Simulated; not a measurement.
# AlV4S8 (F-43m): vibrational entropy S against temperature, fitted and tested on a withheld row

System: AlV4S8 (F-43m), 1 Al, 4 V and 8 S in the cell. Cell as run: a = 6.722, b = 6.722, c = 6.722 Å, angles 60.0, 60.0, 60.0°, 13 atoms. From the study “Lattice dynamics of AlV4S8 (F-43m)”.

Method: DFT PBEsol, scalar-relativistic, plane waves, PAW; PAW set soft_1. Settings shared by all rows: cutoff 420 eV, 6×6×6 k-mesh, 2×2×2 q-mesh, Methfessel-Paxton occupations, smearing width 0.2 eV, PAW set soft 1. Some magnetic starts kept moments in single points, but the one carried on lost them, and the others were not relaxed, so the runs shown are non-magnetic; if the real compound is magnetic, its cell and modes can differ much. The phonon runs are without spin polarisation, although the cell has an odd electron count. These are harmonic frequencies at zero temperature: anharmonic shifts, linewidths and thermal expansion are left out.

Harmonic thermodynamic functions per atom, from the density of states. Interpolated from a 2×2×2 q mesh.

Computed values, one withheld:

```tsv
temperature (K)	vibrational entropy S (J/mol-atom/K)
0	0.00
50	1.18
100	5.20
200	14.74
300	22.74
400	29.08
500	34.25
600	38.57
700	?
800	45.52
900	48.40
1000	50.98
```

**Question.** Fit the rows given and predict the vibrational entropy S at temperature = 700 K.

**Law.** At high temperature the harmonic entropy is S = 3R [ln(T/θ₀) + 1] + b/T², with kθ₀ the geometric mean of ħω, so S − 3R ln T is a straight line in 1/T² (3R = 24.943 J/(mol K), T in K). Only rows from 300 K up are used. In symbols, S − 3R ln T = c0 + c1 (10⁴/T²), with vibrational entropy S in J/mol-atom/K.

**Fit.** Least squares on 7 rows: the means are 0.0399084 for 10⁴/T² and -120.781 for S − 3R ln T; the sums about the means are Sxx = 0.00797109 and Sxy = 0.141251. So c1 = Sxy/Sxx = 17.7204 and c0 = -120.781 − c1 × 0.0399084 = -121.488.

```tsv
temperature (K)	10⁴/T²	S − 3R ln T	computed	fit	computed − fit
300	0.11111	-119.5317	22.74	22.753	-0.013
400	0.0625	-120.3675	29.08	29.067	0.013
500	0.04	-120.7635	34.25	34.234	0.016
600	0.027778	-120.9912	38.57	38.565	0.005
800	0.015625	-121.2169	45.52	45.526	-0.006
900	0.012346	-121.2749	48.40	48.406	-0.006
1000	0.01	-121.3229	50.98	50.992	-0.012
```

The intercept is 3R (1 − ln θ₀), so θ₀ = exp(1 − c0/3R) = 354 K, or 246 cm⁻¹.

**Prediction.** At temperature = 700 K, 10⁴/T² = 0.020408, the fit gives S − 3R ln T = -121.1264, so the law predicts 42.280 J/mol-atom/K. The computed value is 42.28 J/mol-atom/K, within one unit of its last digit of the prediction. The row lies between fitted rows, so this is an interpolation.

Run time: 9 s on 1 × NVIDIA GB200 (shared by up to 2 runs) with 16 threads of Arm Neoverse V2, shared host (DFPT phonons, PBEsol, AlV4S8, 13 atoms, k-mesh 6×6×6, cutoff 420 eV, q-mesh 2×2×2).

[Logs are printed without paths, hosts, clocks, repeated set-up lines and the standing remarks that a program may print on its own settings, such as how far it seeks lower states.]

[Hosts, paths, dates, database ids (printed as entryN), source tags and the programs' standing remarks are cut or masked in the printed files.]
